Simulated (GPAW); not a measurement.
**InSb3: what the settings do to the optical spectrum**

Settings are changed, step by step, from a base run on InSb3.

Method: DFT, PBE, plane-wave PAW (GPAW data sets), scalar-relativistic, RPA, optical limit, in GPAW 26.7.0.

Most raw output is cut from this account.

## (1) The starting structure

It takes space group Fm-3m (No. 225, cubic). Conventional cell: a = 7.589 Å, b = 7.589 Å, c = 7.589 Å, α = 90.00°, β = 90.00°, γ = 90.00°. Nearest to Sb lie 8 Sb at 3.29 Å. Sb has 4 In at 3.29 Å and 4 Sb at 3.29 Å nearest. In has 8 Sb at 3.29 Å nearest. Farther neighbours are not listed.

## (2) Ground state

The self-consistent density comes first; it also tells whether there is a gap, which decides the occupations and the need for a Drude term.

This step: DFT, PBE, plane-wave PAW (GPAW data sets), scalar-relativistic, ground state (GPAW 26.7.0).

gs.py

```python
from ase import Atoms
from ase.dft.bandgap import bandgap
from gpaw import GPAW, PW, FermiDirac

atoms = Atoms(['Sb', 'Sb', 'Sb', 'In'],
              cell=[[0.000000000000, 3.794555000000, 3.794555000000],
                    [3.794555000000, 0.000000000000, 3.794555000000],
                    [3.794555000000, 3.794555000000, 0.000000000000]],
              scaled_positions=[[0.500000000000, 0.500000000000, 0.500000000000],
                                [0.750000000000, 0.750000000000, 0.750000000000],
                                [0.250000000000, 0.250000000000, 0.250000000000],
                                [0.000000000000, 0.000000000000, 0.000000000000]],
              pbc=[True, True, True])
atoms.calc = GPAW(mode=PW(400), xc='PBE', kpts={'size': (5, 5, 5), 'gamma': True},
                  occupations=FermiDirac(0.05), maxiter=150, txt='gs.txt')
print('energy (eV)', atoms.get_potential_energy())
print('Fermi level (eV)', atoms.calc.get_fermi_level())
print('valence electrons', atoms.calc.get_number_of_electrons())
print('gap (eV)', bandgap(atoms.calc, output=None)[0])
print('direct gap (eV)', bandgap(atoms.calc, direct=True, output=None)[0])
atoms.calc.write('gs.gpw')
```

Run with:

```bash
OMP_NUM_THREADS=1 python gs.py
```

It took 14 s on 1 thread of Intel Xeon Platinum 8259CL at 2.50GHz (Skylake/Cascade Lake), shared host; peak memory 0.17 GiB.

Numbers from this step:

```
energy       : -14.87 eV
Fermi energy : 7.259 eV
electrons    : 58
```

There are states at the Fermi level within the smearing, so the occupations stay smeared and the carriers get a Drude term.

## (3) Bands for the response

The response needs many more empty bands than the density does.

This step: DFT, PBE, plane-wave PAW (GPAW data sets), scalar-relativistic, bands at fixed density (GPAW 26.7.0).

nscf.py

```python
from ase.dft.bandgap import bandgap
from gpaw import GPAW, FermiDirac

calc = GPAW('gs.gpw').fixed_density(kpts={'size': (8, 8, 8), 'gamma': True}, nbands=86, convergence={'bands': 80},
                                    occupations=FermiDirac(0.05), txt='nscf.txt')
print('gap (eV)', bandgap(calc, output=None)[0])
print('direct gap (eV)', bandgap(calc, direct=True, output=None)[0])
print('top band over the Fermi level (eV)', min(calc.get_eigenvalues(kpt=k)[79] for k in range(len(calc.get_ibz_k_points()))) - calc.get_fermi_level())
calc.write('full.gpw', mode='all')
```

Run with:

```bash
OMP_NUM_THREADS=1 python nscf.py
```

It took 2.7 min on 1 thread; peak memory 0.26 GiB.

## (4) Dielectric function, RPA

Local fields let the induced charge screen the field inside the cell, which as a rule lowers ε, most along directions where the density is uneven.

This step: DFT, PBE, plane-wave PAW (GPAW data sets), scalar-relativistic, RPA, optical limit (GPAW 26.7.0).

df.py

```python
from gpaw.response.df import DielectricFunction

df = DielectricFunction('full.gpw', frequencies={'type': 'nonlinear', 'domega0': 0.03, 'omega2': 8},
                        ecut=30,
                        eta=0.15,
                        nbands=80,
                        rate=0.1,
                        txt='df.txt')
for direction in ['x']:
    df.get_dielectric_function(xc='RPA', direction=direction, filename=f'df_{direction}.csv')
```

Run with:

```bash
OMP_NUM_THREADS=1 python df.py
```

Elapsed: 33 s, on 1 thread; peak memory 0.32 GiB.

Numbers from this step:

| Quantity | Value |
| --- | --- |
| centre of weight of the strongest loss peak in the window | 13.77 eV |

Sum at mesh points, not converged in k. Table of Im ε, E ∥ x by photon energy; read off at these points:

```csv
photon energy (eV),"Im ε, E ∥ x"
0.50,156
1.00,59.5
1.08,63.2
1.50,28.7
2.00,22.6
2.50,13.6
3.00,11.4
3.50,4.58
4.00,3.28
4.50,3.09
5.00,2.76
5.50,3.35
6.00,2.09
6.50,1.24
7.00,1.31
7.50,0.865
8.00,0.618
8.50,0.717
9.00,0.662
9.50,0.614
10.00,0.535
10.50,0.453
11.00,0.412
11.50,0.487
12.00,0.425
12.50,0.434
13.00,0.320
13.50,0.377
14.00,0.387
14.50,0.374
15.00,0.308
15.50,0.236
16.00,0.231
16.50,0.210
17.00,0.227
17.50,0.191
18.00,0.180
18.50,0.239
19.00,0.287
19.50,0.253
20.00,0.185
20.50,0.115
21.00,0.0953
21.50,0.102
22.00,0.0917
22.50,0.103
23.00,0.102
23.50,0.0961
24.00,0.0969
24.50,0.0930
25.00,0.0856
25.50,0.0738
26.00,0.0760
```

The Im ε, E ∥ x has a distinct peak at 1.08 eV. 

## (5) Carrier damping, 0.4 eV

The Drude term's damping is changed.

Changes to df.py since step 4:

```diff
@@ -6,3 +6,3 @@
                         nbands=80,
-                        rate=0.1,
+                        rate=0.4,
                         txt='df.txt')
```

Run with:

```bash
OMP_NUM_THREADS=1 python df.py
```

Wall time 32 s (1 thread); peak memory 0.32 GiB.

This step gave:

| Property | Result |
| --- | --- |
| centre of weight of the strongest loss peak in the window | 13.81 eV |

The runs together. The Im ε by photon energy; read off at these points:

```csv
photon energy (eV),base run,"carrier damping, 0.4 eV"
1,59.5,-
2,22.6,26.6
3,11.4,12.6
4,3.28,3.82
5,2.76,3.04
6,2.09,2.25
7,1.31,1.41
8,0.618,0.686
9,0.662,0.710
10,0.535,0.570
11,0.412,0.439
12,0.425,0.445
13,0.320,0.336
14,0.387,0.400
15,0.308,0.318
16,0.231,0.240
17,0.227,0.234
18,0.180,0.186
19,0.287,0.292
20,0.185,0.190
21,0.0953,0.0991
22,0.0917,0.0950
23,0.102,0.105
24,0.0969,0.0995
25,0.0856,0.0878
26,0.0760,0.0780
```

The centre of weight of the strongest loss peak stays at 13.8 eV, at about the same cost with the bands' step included (this step alone took 32 s, against 33 s).

The Im ε (base run) has a distinct peak at 1.08 eV. 

## (6) Tetrahedron sum

Another way to do the sum over the zone.

Changes to df.py since step 5:

```diff
@@ -6,3 +6,4 @@
                         nbands=80,
-                        rate=0.4,
+                        integrationmode='tetrahedron integration',
+                        rate=0.1,
                         txt='df.txt')
```

Run with:

```bash
OMP_NUM_THREADS=1 python df.py
```

Wall time 44 s (1 thread); peak memory 0.33 GiB.

This step gave:

```
centre of weight of the strongest loss peak in the window : 15.98 eV
```

The tetrahedron sum gives smoother curves; where it departs from the point sum, at least one of the two isn't converged on this mesh.

The runs together. Im ε against photon energy; read off at these points:

```csv
photon energy (eV),base run,tetrahedron sum
1,59.5,121
2,22.6,29.9
3,11.4,11.8
4,3.28,4.40
5,2.76,3.06
6,2.09,2.22
7,1.31,1.18
8,0.618,0.846
9,0.662,0.680
10,0.535,0.515
11,0.412,0.476
12,0.425,0.472
13,0.320,0.373
14,0.387,0.389
15,0.308,0.300
16,0.231,0.243
17,0.227,0.199
18,0.180,0.201
19,0.287,0.289
20,0.185,0.178
21,0.0953,0.103
22,0.0917,0.104
23,0.102,0.104
24,0.0969,0.0961
25,0.0856,0.0809
26,0.0760,0.0796
```

The centre of weight of the strongest loss peak goes from 13.8 to 16.0 eV, at about the same cost with the bands' step included (this step alone took 44 s, against 33 s).

## (7) A changed input

In this try the input is made faulty on purpose, to show what that does.

Changes to df.py since step 6:

```diff
@@ -4,5 +4,4 @@
                         ecut=30,
-                        eta=0.15,
+                        eta=2.0,
                         nbands=80,
-                        integrationmode='tetrahedron integration',
                         rate=0.1,
```

Run with:

```bash
OMP_NUM_THREADS=1 python df.py
```

Run time: 32 s. Hardware: 1 thread; peak memory 0.32 GiB.

The run finished. A setting was moved off its sound value on purpose, so it serves as a test and not as the result.

The fault put into the input: a broadening of electronvolts.

The base run's input doesn't have this fault.

The centre of weight of the strongest loss peak goes from 13.8 to 13.6 eV, at about the same cost with the bands' step included (this step alone took 32 s, against 33 s). The lines are 2 eV wide here and 0.15 eV there, which moves peaks by itself.

The runs together. Table of Im ε by photon energy; read off at these points:

```csv
photon energy (eV),sound run,this run
1,59.5,18.6
2,22.6,9.96
3,11.4,7.31
4,3.28,5.07
5,2.76,3.55
6,2.09,2.55
7,1.31,1.85
8,0.618,1.37
9,0.662,1.06
10,0.535,0.852
11,0.412,0.703
12,0.425,0.598
13,0.320,0.518
14,0.387,0.453
15,0.308,0.394
16,0.231,0.342
17,0.227,0.303
18,0.180,0.274
19,0.287,0.249
20,0.185,0.219
21,0.0953,0.188
22,0.0917,0.166
23,0.102,0.151
24,0.0969,0.140
25,0.0856,0.132
26,0.0760,0.127
```

## (8) Broadening, 0.3 eV

Only the lines' width or shape changes, not the transitions.

Changes to df.py since step 7:

```diff
@@ -4,3 +4,3 @@
                         ecut=30,
-                        eta=2.0,
+                        eta=0.3,
                         nbands=80,
```

Run with:

```bash
OMP_NUM_THREADS=1 python df.py
```

Wall time 32 s (1 thread); peak memory 0.32 GiB.

This step gave:

| Quantity | Value |
| --- | --- |
| centre of weight of the strongest loss peak in the window | 13.75 eV |

The runs together. The Im ε by photon energy; read off at these points:

```csv
photon energy (eV),base run,"broadening, 0.3 eV"
0.50,156,135
1.00,59.5,50.8
1.08,63.2,48.1
1.50,28.7,29.1
2.00,22.6,21.2
2.50,13.6,14.3
3.00,11.4,10.9
3.50,4.58,5.80
4.00,3.28,3.82
4.50,3.09,3.28
5.00,2.76,3.00
5.50,3.35,2.96
6.00,2.09,2.09
6.50,1.24,1.44
7.00,1.31,1.33
7.50,0.865,0.986
8.00,0.618,0.747
8.50,0.717,0.735
9.00,0.662,0.706
9.50,0.614,0.650
10.00,0.535,0.563
10.50,0.453,0.485
11.00,0.412,0.453
11.50,0.487,0.473
12.00,0.425,0.446
12.50,0.434,0.435
13.00,0.320,0.365
13.50,0.377,0.388
14.00,0.387,0.391
14.50,0.374,0.370
15.00,0.308,0.315
15.50,0.236,0.260
16.00,0.231,0.245
16.50,0.210,0.229
17.00,0.227,0.226
17.50,0.191,0.202
18.00,0.180,0.201
18.50,0.239,0.234
19.00,0.287,0.264
19.50,0.253,0.243
20.00,0.185,0.185
20.50,0.115,0.130
21.00,0.0953,0.110
21.50,0.102,0.107
22.00,0.0917,0.103
22.50,0.103,0.106
23.00,0.102,0.105
23.50,0.0961,0.102
24.00,0.0969,0.0999
24.50,0.0930,0.0960
25.00,0.0856,0.0895
25.50,0.0738,0.0806
26.00,0.0760,0.0804
```

The centre of weight of the strongest loss peak hardly moves (13.77 to 13.75 eV), at about the same cost with the bands' step included (this step alone took 32 s, against 33 s).

The Im ε (base run) has a distinct peak at 1.08 eV. 

## (9) Runs side by side

Missteps, static runs and runs along another axis are left out of this table.

Times include the step that made the bands; memory is that of the last step alone.

Times are for 1 thread of Intel Xeon Platinum 8259CL at 2.50GHz (Skylake/Cascade Lake), shared host. The runs compared:

```csv
no.,run,centre of weight of the strongest loss peak in the window (eV),time,memory (GiB)
1,"dielectric function, RPA",13.77,3.3 min,0.32
2,"carrier damping, 0.4 eV",13.81,3.3 min,0.32
3,tetrahedron sum,15.98,3.5 min,0.33
4,"broadening, 0.3 eV",13.75,3.3 min,0.32
```

## (10) Outcome

```
centre of weight of the strongest loss peak in the window, first axis : 13.8 eV
```

In words: The centre of weight of the loss peak, missteps apart, moves most in “tetrahedron sum” (+16 %). It changes by under 1 % in “carrier damping, 0.4 eV” and “broadening, 0.3 eV”. The carriers' damping of 0.1 eV is typed, not computed; it shapes the response at the lowest energies. Spin-orbit coupling is left out although heavy atoms are present. The curves end at 26 eV, about where the summed bands run out. GPAW's carrier term has the form −ωp²/(ω + i·rate)², which damps like twice the rate and fails at low energy, so the curves leave the lowest energies out. In the base run the sum runs over mesh points 0.18 Å⁻¹ apart with no interpolation, so peaks are partly noise of the mesh, and the Drude plasma energy, a sum over the Fermi surface, isn't converged.

[Machine, clock and banner lines and Python warnings are left out of the logs.]

[Logs are printed without paths, hosts, clocks, repeated set-up lines and the standing remarks that a program may print on its own settings, such as how far it seeks lower states.]

[Hosts, paths, dates, database ids (printed as entryN), source tags and the programs' standing remarks are cut or masked in the printed files.]
